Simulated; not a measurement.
# Te2Rh (model structure): convergence and level of theory in optics

Settings are changed, step by step, from a base run on Te2Rh (model structure). The cell was made here by substitution or stacking, whether or not such a phase is known.

Program: an electronic-structure code. Level of theory: DFT, PBE, plane-wave PAW, default files, scalar-relativistic, independent-particle optical response without local fields. Results are calculated unless marked as measured.

**1. Starting point**

The cell holds 3 atoms: 2 Te and 1 Rh. Cell: a = 3.892 Å, b = 3.892 Å, c = 29.288 Å, α = 90.0°, β = 90.0°, γ = 120.0°. All Co replaced by Rh in a single layer of CoTe2. Vacuum lies along c. The height across the vacuum is the one that the program set for its solve, not the one typed.

**2. Relaxation**

The structure was built or cut out here, so it is relaxed before any spectrum is computed.

This step: DFT, PBE, plane-wave PAW, default files, scalar-relativistic, relaxation.

The input, input.yaml:

```yaml
crystal:
  lattice:
    - [3.89195363, 0.0, 0.0]
    - [-1.94597681, 3.37053071, 0.0]
    - [0.0, 0.0, 18.64931813]
  atoms:
    - { symbol: Te, position: [0.0, 0.0, 0.57357424] }
    - { symbol: Te, position: [0.66666667, 0.33333333, 0.42642576] }
    - { symbol: Rh, position: [0.33333333, 0.66666667, 0.5] }
  periodic: [true, true, false]
kpoints:
  mp_grid: { grid: [8, 8, 1] }
scf:
  occupations: { method: fermi_dirac, width: 0.05 }
hamiltonian:
  xc: pbe
  pseudopotentials: { kind: paw }
output:
  forces: true
  stress: true
relax:
  f_tol: 0.02
  max_steps: 50
  cell: {}
```

The run is started by

```
$ dft run input.yaml --threads 4 --pin off --max-ram 8192MiB --backend cpu --events-out ev --progress --plain --runs-dir out
```

Numbers of over 12 decimals in the logs are rounded to 6 here.

Output:

```text
[...]
F+E_penalty+E_count = -20363.65244163 eV   max|allowed force component| = 7.265e-4 eV/Å   (the final SCF, on the basis selected at the relaxed cell)
  cell:  # Å, volume = 365.4667 Å³
    - [3.795862, -2.8154784189247437e-9, 0]
    - [-1.897931, 3.287313, 0]
    - [0, 0, 29.288438]
  atoms:
    - { symbol: Te, position: [-1.3730629071596547e-18, -1.3730629071596567e-18, 0.370152] }
    - { symbol: Te, position: [0.666667, 0.333333, 0.266595] }
    - { symbol: Rh, position: [0.333333, 0.666667, 0.318373] }
[key lines of the parts left out:]
SCF converged after 6 iterations
Free energy (F): -20363.652442 eV
Fermi energy:    -5.007827 eV
P = ½ c Tr σ = -0.0062 N/m
```

Run time: 9.9 s. Hardware: 4 threads of Intel Xeon Platinum 8488C (Sapphire Rapids), shared host; peak memory 0.79 GiB; 34 s of CPU time.

With the open boundary the program solves in a cell lengthened to 29.3 Å along the normal; volumes below are of that cell.

Step by step:

```csv
step,energy less that of the first step (eV),largest force component (eV/Å),volume (Å³)
1,0.0000,0.5267,384.20
2,0.0041,0.6185,384.15
3,-0.0493,0.0894,381.86
4,-0.0557,0.3596,368.22
5,-0.0710,0.0255,366.70
6,-0.0712,0.0000,366.23
7,-0.0713,0.0006,365.47
8*,-0.0702,0.0007,365.47
```

Relaxation steps marked * repeat the geometry before them on a plane-wave basis chosen anew for their cell, so energy and pressure can jump there. Relaxation step 2 was tried and not accepted.

Forces are held to the 12 operations that the run works with; a distortion that breaks them can't arise in this run.

```csv
cell as run,before,after,change
a (Å),3.892,3.796,-2.5 %
b (Å),3.892,3.796,-2.5 %
```

The atoms that moved most (Å, along periodic axes as changes of fractional coordinates times the final cell, across vacuum about the mean position):

```csv
atom,dx,dy,dz,length
Te1,0.000,0.000,0.144,0.144
Te2,0.000,0.000,-0.144,0.144
```

Final coordinates:

```cif
data_structure
_symmetry_space_group_name_H-M 'P 1'
_symmetry_Int_Tables_number 1
_cell_length_a 3.7959
_cell_length_b 3.7959
_cell_length_c 29.2884
_cell_angle_alpha 90.000
_cell_angle_beta 90.000
_cell_angle_gamma 120.000
_cell_volume 365.47
loop_
_atom_site_label
_atom_site_type_symbol
_atom_site_fract_x
_atom_site_fract_y
_atom_site_fract_z
_atom_site_occupancy
Te1 Te 0.00000 0.00000 0.37015 1
Te2 Te 0.66667 0.33333 0.26659 1
Rh3 Rh 0.33333 0.66667 0.31837 1
```

The relaxation ends with a largest force component of 7.3e-4 eV/Å.

**3. Spectrum**

The spectrum is a sum over vertical transitions between filled and empty bands at the fixed density, so many empty bands are needed.

This step: DFT, PBE, plane-wave PAW, default files, scalar-relativistic, independent-particle optical response without local fields.

The input, input.yaml:

```yaml
crystal:
  lattice:
    - [3.7958624413, -2.8e-09, 0.0]
    - [-1.8979312182, 3.2873133048, 0.0]
    - [0.0, 0.0, 18.03]
  atoms:
    - { symbol: Te, position: [0.0, 0.0, 0.5841103743] }
    - { symbol: Te, position: [0.6666666667, 0.3333333333, 0.4158896257] }
    - { symbol: Rh, position: [0.3333333333, 0.6666666667, 0.5] }
kpoints:
  mp_grid: { grid: [11, 11, 1] }
scf:
  occupations: { method: fermi_dirac, width: 0.05 }
hamiltonian:
  xc: pbe
  pseudopotentials: { kind: paw }
output:
  optics:
    e_range: [0, 20]
    de: 0.05
    sigma: 0.15
    drude_damping: 0.1
    nscf_kmesh: { grid: [21, 21, 1] }
    bands: { spectra_wanted_up_to: 20 }
```

Output:

```text
[...]
Crystal: 3 atoms, lattice volume = 224.982 Å³
Basis set: ecut = 420 eV, 4417 PW (Γ)
Bands: 30, of which v1, the nominal top of the filled ones, is band 25 counted from 1 (24 counted from 0)
[...]
k-points: 16 of 121
[...]
SCF 1 converged in 9 iterations: F = -20363.654964 eV  dr2 = 6.63e-12
[...]
SCF converged after 9 iterations
Free energy (F): -20363.654964 eV
[...]
Fermi energy:    0.664846 eV
[...]
(head of the table of spectra)
# intraband_term = drude
# n_periodic_directions = 2
# eps1_interband_at_0(xx yy zz xy xz yz) = 18.177369 18.177369 4.335830 -0.000000 -0.000000 0.000000
# eps1_interband_at_0_completed(xx yy zz) = 18.208839 18.208839 4.367374
# k_sum = mesh_cells
# eps2_relative_error = 0.0014
# drude_weight_relative_error = 0.0023
# eps1_interband_at_0_relative_error = 0.0168
# f_sum_interband_n_eff(xx yy zz) = 32.131118 32.131118 32.686096
# f_sum_interband_n_eff_momentum_only(xx yy zz) = 17.703830 17.703830 17.925403
# fermi_ev = 0.663714
# fermi_mp_grid = 21 21 1
# fermi_mp_shift = 0 0 0
# occupation_method = fermi_dirac
# smearing_width_ev = 5e-2
# drude_damping_ev = 1e-1
# drude_plasma_energy_squared_ev2(xx yy zz xy xz yz) = 3.581847 3.581847 0.000000 -0.000000 0.000000 0.000000
# drude_plasma_energy_ev(xx yy zz) = 1.892577 1.892577 0.000000
# f_sum_intraband_n_eff(xx yy zz) = 0.584440 0.584440 0.000000
# f_sum_n_eff(xx yy zz) = 32.715558 32.715558 32.686096 of n_electrons = 49.000000
```

Elapsed: 33 s, on 4 threads; peak memory 1.9 GiB.

This step gave:

```
strongest absorbance peak                           : 1.942 eV
peak absorbance                                     : 19.59 %
bands summed                                        : 108
spectra valid up to                                 : 28.32 eV
program's estimate of the k-sum error in Im epsilon : 0.14 %
electrons in the f-sum                              : 32.72
```

The absorbance of the free sheet, E ∥ x or y has structure finer than the step of the table below, so its rows give means over 0.5 eV, whole bins alone (the curve runs from 0.3 to 20 eV). Peaks (eV: height): 0.40: 6.59, 1.95: 19.6, 2.60: 15.1, 4.10: 9.62, 5.35: 12.9, 9.30: 12.6.

Table of absorbance of the free sheet, E ∥ x or y by photon energy; means over each step:

```csv
photon energy (eV),"absorbance of the free sheet, E ∥ x or y (%)"
1.0,3.88
1.5,9.01
2.0,16.8
2.5,13.8
3.0,12.2
3.5,9.73
4.0,8.23
4.5,3.94
5.0,8.09
5.5,11.9
6.0,9.73
6.5,8.96
7.0,5.94
7.5,6.69
8.0,9.01
8.5,9.23
9.0,10.00
9.5,11.6
10.0,10.5
10.5,9.87
11.0,8.80
11.5,8.03
12.0,7.40
12.5,6.63
13.0,6.38
13.5,5.70
14.0,5.11
14.5,4.53
15.0,4.16
15.5,4.23
16.0,3.46
16.5,3.12
17.0,2.92
17.5,2.88
18.0,3.00
18.5,2.88
19.0,2.91
19.5,2.59
```

**4. Line width, 0.2 eV**

Only the lines' width or shape changes, not the transitions.

Edit input.yaml of step 3 so:

```diff
@@ -20,3 +20,3 @@
     de: 0.05
-    sigma: 0.15
+    sigma: 0.2
     drude_damping: 0.1
```

Output:

```text
[...]
Crystal: 3 atoms, lattice volume = 224.982 Å³
Basis set: ecut = 420 eV, 4417 PW (Γ)
Bands: 30, of which v1, the nominal top of the filled ones, is band 25 counted from 1 (24 counted from 0)
[...]
k-points: 16 of 121
[...]
SCF 1 converged in 9 iterations: F = -20363.654964 eV  dr2 = 6.63e-12
[...]
SCF converged after 9 iterations
Free energy (F): -20363.654964 eV
[...]
Fermi energy:    0.664846 eV
[...]
(head of the table of spectra)
# intraband_term = drude
# n_periodic_directions = 2
[...]
# eps1_interband_at_0_completed(xx yy zz) = 18.989259 18.989259 4.380445
# k_sum = mesh_cells
# eps2_relative_error = 0.0009
# drude_weight_relative_error = 0.0022
# eps1_interband_at_0_relative_error = 0.0170
# f_sum_interband_n_eff(xx yy zz) = 32.422348 32.422348 32.964981
# f_sum_interband_n_eff_momentum_only(xx yy zz) = 17.770284 17.770284 17.987569
# fermi_ev = 0.663715
# fermi_mp_grid = 21 21 1
# fermi_mp_shift = 0 0 0
# occupation_method = fermi_dirac
# smearing_width_ev = 5e-2
# drude_damping_ev = 1e-1
[...]
# drude_plasma_energy_ev(xx yy zz) = 1.892478 1.892478 0.000000
# f_sum_intraband_n_eff(xx yy zz) = 0.584379 0.584379 0.000000
# f_sum_n_eff(xx yy zz) = 33.006726 33.006726 32.964981 of n_electrons = 49.000000
```

It took 35 s on 4 threads; peak memory 1.9 GiB.

Numbers from this step:

```
peak absorbance                                     : 18.47 %
bands summed                                        : 109
spectra valid up to                                 : 28.34 eV
program's estimate of the k-sum error in Im epsilon : 0.09 %
electrons in the f-sum                              : 33.01
```

The absorbance of the free sheet has structure finer than the step of the table below, so its rows give means over 1 eV, whole bins alone (the curve runs from 0.3 to 20 eV). Peaks (eV: height): base run 0.4: 6.59, 1.9: 19.6, 2.6: 15.1, 4.1: 9.62, 5.3: 12.9, 9.3: 12.6; line width, 0.2 eV 1.9: 18.5, 5.3: 12.5, 9.3: 12.2.

The runs together. The absorbance of the free sheet by photon energy; means over each step:

```csv
photon energy (eV),base run (%),"line width, 0.2 eV (%)"
1,4.90,5.03
2,14.5,14.5
3,12.4,12.3
4,7.51,7.55
5,8.05,8.04
6,10.2,10.2
7,6.36,6.46
8,8.73,8.69
9,10.3,10.3
10,10.5,10.6
11,8.89,8.90
12,7.38,7.37
13,6.22,6.23
14,5.09,5.09
15,4.26,4.26
16,3.58,3.58
17,2.89,2.90
18,2.94,2.94
19,2.86,2.85
```

The strongest peak stays at 1.94 eV, at about the same cost.

**5. Functional PBEsol**

Another local or semilocal functional on the same cell shows how much of the result is the choice of functional.

This step: DFT, PBEsol, plane-wave PAW, default files, scalar-relativistic, independent-particle optical response without local fields.

Edit input.yaml of step 4 so:

```diff
@@ -14,3 +14,3 @@
 hamiltonian:
-  xc: pbe
+  xc: pbesol
   pseudopotentials: { kind: paw }
@@ -20,3 +20,3 @@
     de: 0.05
-    sigma: 0.2
+    sigma: 0.15
     drude_damping: 0.1
```

Output:

```text
[...]
Crystal: 3 atoms, lattice volume = 224.982 Å³
Basis set: ecut = 420 eV, 4417 PW (Γ)
Bands: 30, of which v1, the nominal top of the filled ones, is band 25 counted from 1 (24 counted from 0)
[...]
k-points: 16 of 121
[...]
SCF 1 converged in 10 iterations: F = -20142.476804 eV  dr2 = 3.56e-13
[...]
SCF converged after 10 iterations
Free energy (F): -20142.476804 eV
[...]
Fermi energy:    0.586891 eV
[...]
(head of the table of spectra)
# intraband_term = drude
# n_periodic_directions = 2
[...]
# eps1_interband_at_0_completed(xx yy zz) = 18.610561 18.610561 4.372694
# k_sum = mesh_cells
# eps2_relative_error = 0.0013
# drude_weight_relative_error = 0.0023
# eps1_interband_at_0_relative_error = 0.0172
# f_sum_interband_n_eff(xx yy zz) = 32.260730 32.260730 32.813146
# f_sum_interband_n_eff_momentum_only(xx yy zz) = 17.760677 17.760677 17.977755
# fermi_ev = 0.585673
# fermi_mp_grid = 21 21 1
# fermi_mp_shift = 0 0 0
# occupation_method = fermi_dirac
# smearing_width_ev = 5e-2
# drude_damping_ev = 1e-1
[...]
# drude_plasma_energy_ev(xx yy zz) = 1.884838 1.884838 0.000000
# f_sum_intraband_n_eff(xx yy zz) = 0.579670 0.579670 0.000000
# f_sum_n_eff(xx yy zz) = 32.840400 32.840400 32.813146 of n_electrons = 49.000000
```

Wall time 35 s (4 threads); peak memory 2 GiB; 2.2 min of CPU time.

Numbers from this step:

* strongest absorbance peak: 1.931 eV
* peak absorbance: 19.77 %
* bands summed: 108
* program's estimate of the k-sum error in Im epsilon: 0.13 %
* electrons in the f-sum: 32.84

The absorbance of the free sheet has structure finer than the step of the table below, so its rows give means over 0.5 eV, whole bins alone (the curve runs from 0.3 to 20 eV). Peaks (eV: height): base run 0.40: 6.59, 1.95: 19.6, 2.60: 15.1, 4.10: 9.62, 5.35: 12.9, 9.30: 12.6; functional PBEsol 0.40: 6.55, 1.95: 19.7, 2.60: 15.1, 4.10: 9.60, 5.35: 12.9, 9.30: 12.4.

The runs together. Absorbance of the free sheet against photon energy; means over each step:

```csv
photon energy (eV),base run (%),functional PBEsol (%)
1.0,3.88,4.13
1.5,9.01,9.30
2.0,16.8,16.8
2.5,13.8,13.7
3.0,12.2,12.2
3.5,9.73,9.72
4.0,8.23,8.21
4.5,3.94,3.99
5.0,8.09,8.60
5.5,11.9,11.9
6.0,9.73,9.77
6.5,8.96,8.94
7.0,5.94,6.06
7.5,6.69,6.86
8.0,9.01,9.07
8.5,9.23,9.25
9.0,10.00,10.2
9.5,11.6,11.6
10.0,10.5,10.3
10.5,9.87,9.62
11.0,8.80,8.72
11.5,8.03,7.90
12.0,7.40,7.24
12.5,6.63,6.60
13.0,6.38,6.25
13.5,5.70,5.69
14.0,5.11,5.10
14.5,4.53,4.51
15.0,4.16,4.19
15.5,4.23,4.16
16.0,3.46,3.47
16.5,3.12,3.06
17.0,2.92,2.90
17.5,2.88,2.89
18.0,3.00,3.01
18.5,2.88,2.85
19.0,2.91,2.90
19.5,2.59,2.59
```

The strongest peak goes from 1.94 to 1.93 eV, at about the same cost.

**6. One more variant**

In this try the input is made faulty on purpose, to show what that does.

This step: DFT, PBE, plane-wave PAW, default files, scalar-relativistic, independent-particle optical response without local fields.

Edit input.yaml of step 5 so:

```diff
@@ -13,4 +13,5 @@
   occupations: { method: fermi_dirac, width: 0.05 }
+  max_iter: 60
 hamiltonian:
-  xc: pbesol
+  xc: pbe
   pseudopotentials: { kind: paw }
@@ -24 +25,2 @@
     bands: { spectra_wanted_up_to: 20 }
+    scheme: tetrahedron
```

Output:

```text
Error: YAML parse error: error: line 26 column 5: unknown variant `tetrahedron`, expected one of fermi_dirac, gaussian, methfessel_paxton
  --> <input>:26:5
   |
24 |     nscf_kmesh: { grid: [21, 21, 1] }
25 |     bands: { spectra_wanted_up_to: 20 }
26 |     scheme: tetrahedron
   |     ^ unknown variant `tetrahedron`, expected one of fermi_dirac, gaussian, methfessel_paxton
```

Wall time 0.02 s (4 threads); peak memory 0.031 GiB.

The run ended with an error.

The program's message: “Error: YAML parse error: error: line 26 column 5: unknown variant `tetrahedron`, expected one of fermi_dirac, gaussian, methfessel_paxton”

The change that led to it: output.optics.scheme = "tetrahedron".

The cure is to go back to the base run's input.

[end of part 1 of 2]

[Logs are printed without paths, hosts, clocks, repeated set-up lines and the standing remarks that a program may print on its own settings, such as how far it seeks lower states.]

[Hosts, paths, dates, database ids (printed as entryN), source tags and the programs' standing remarks are cut or masked in the printed files.]
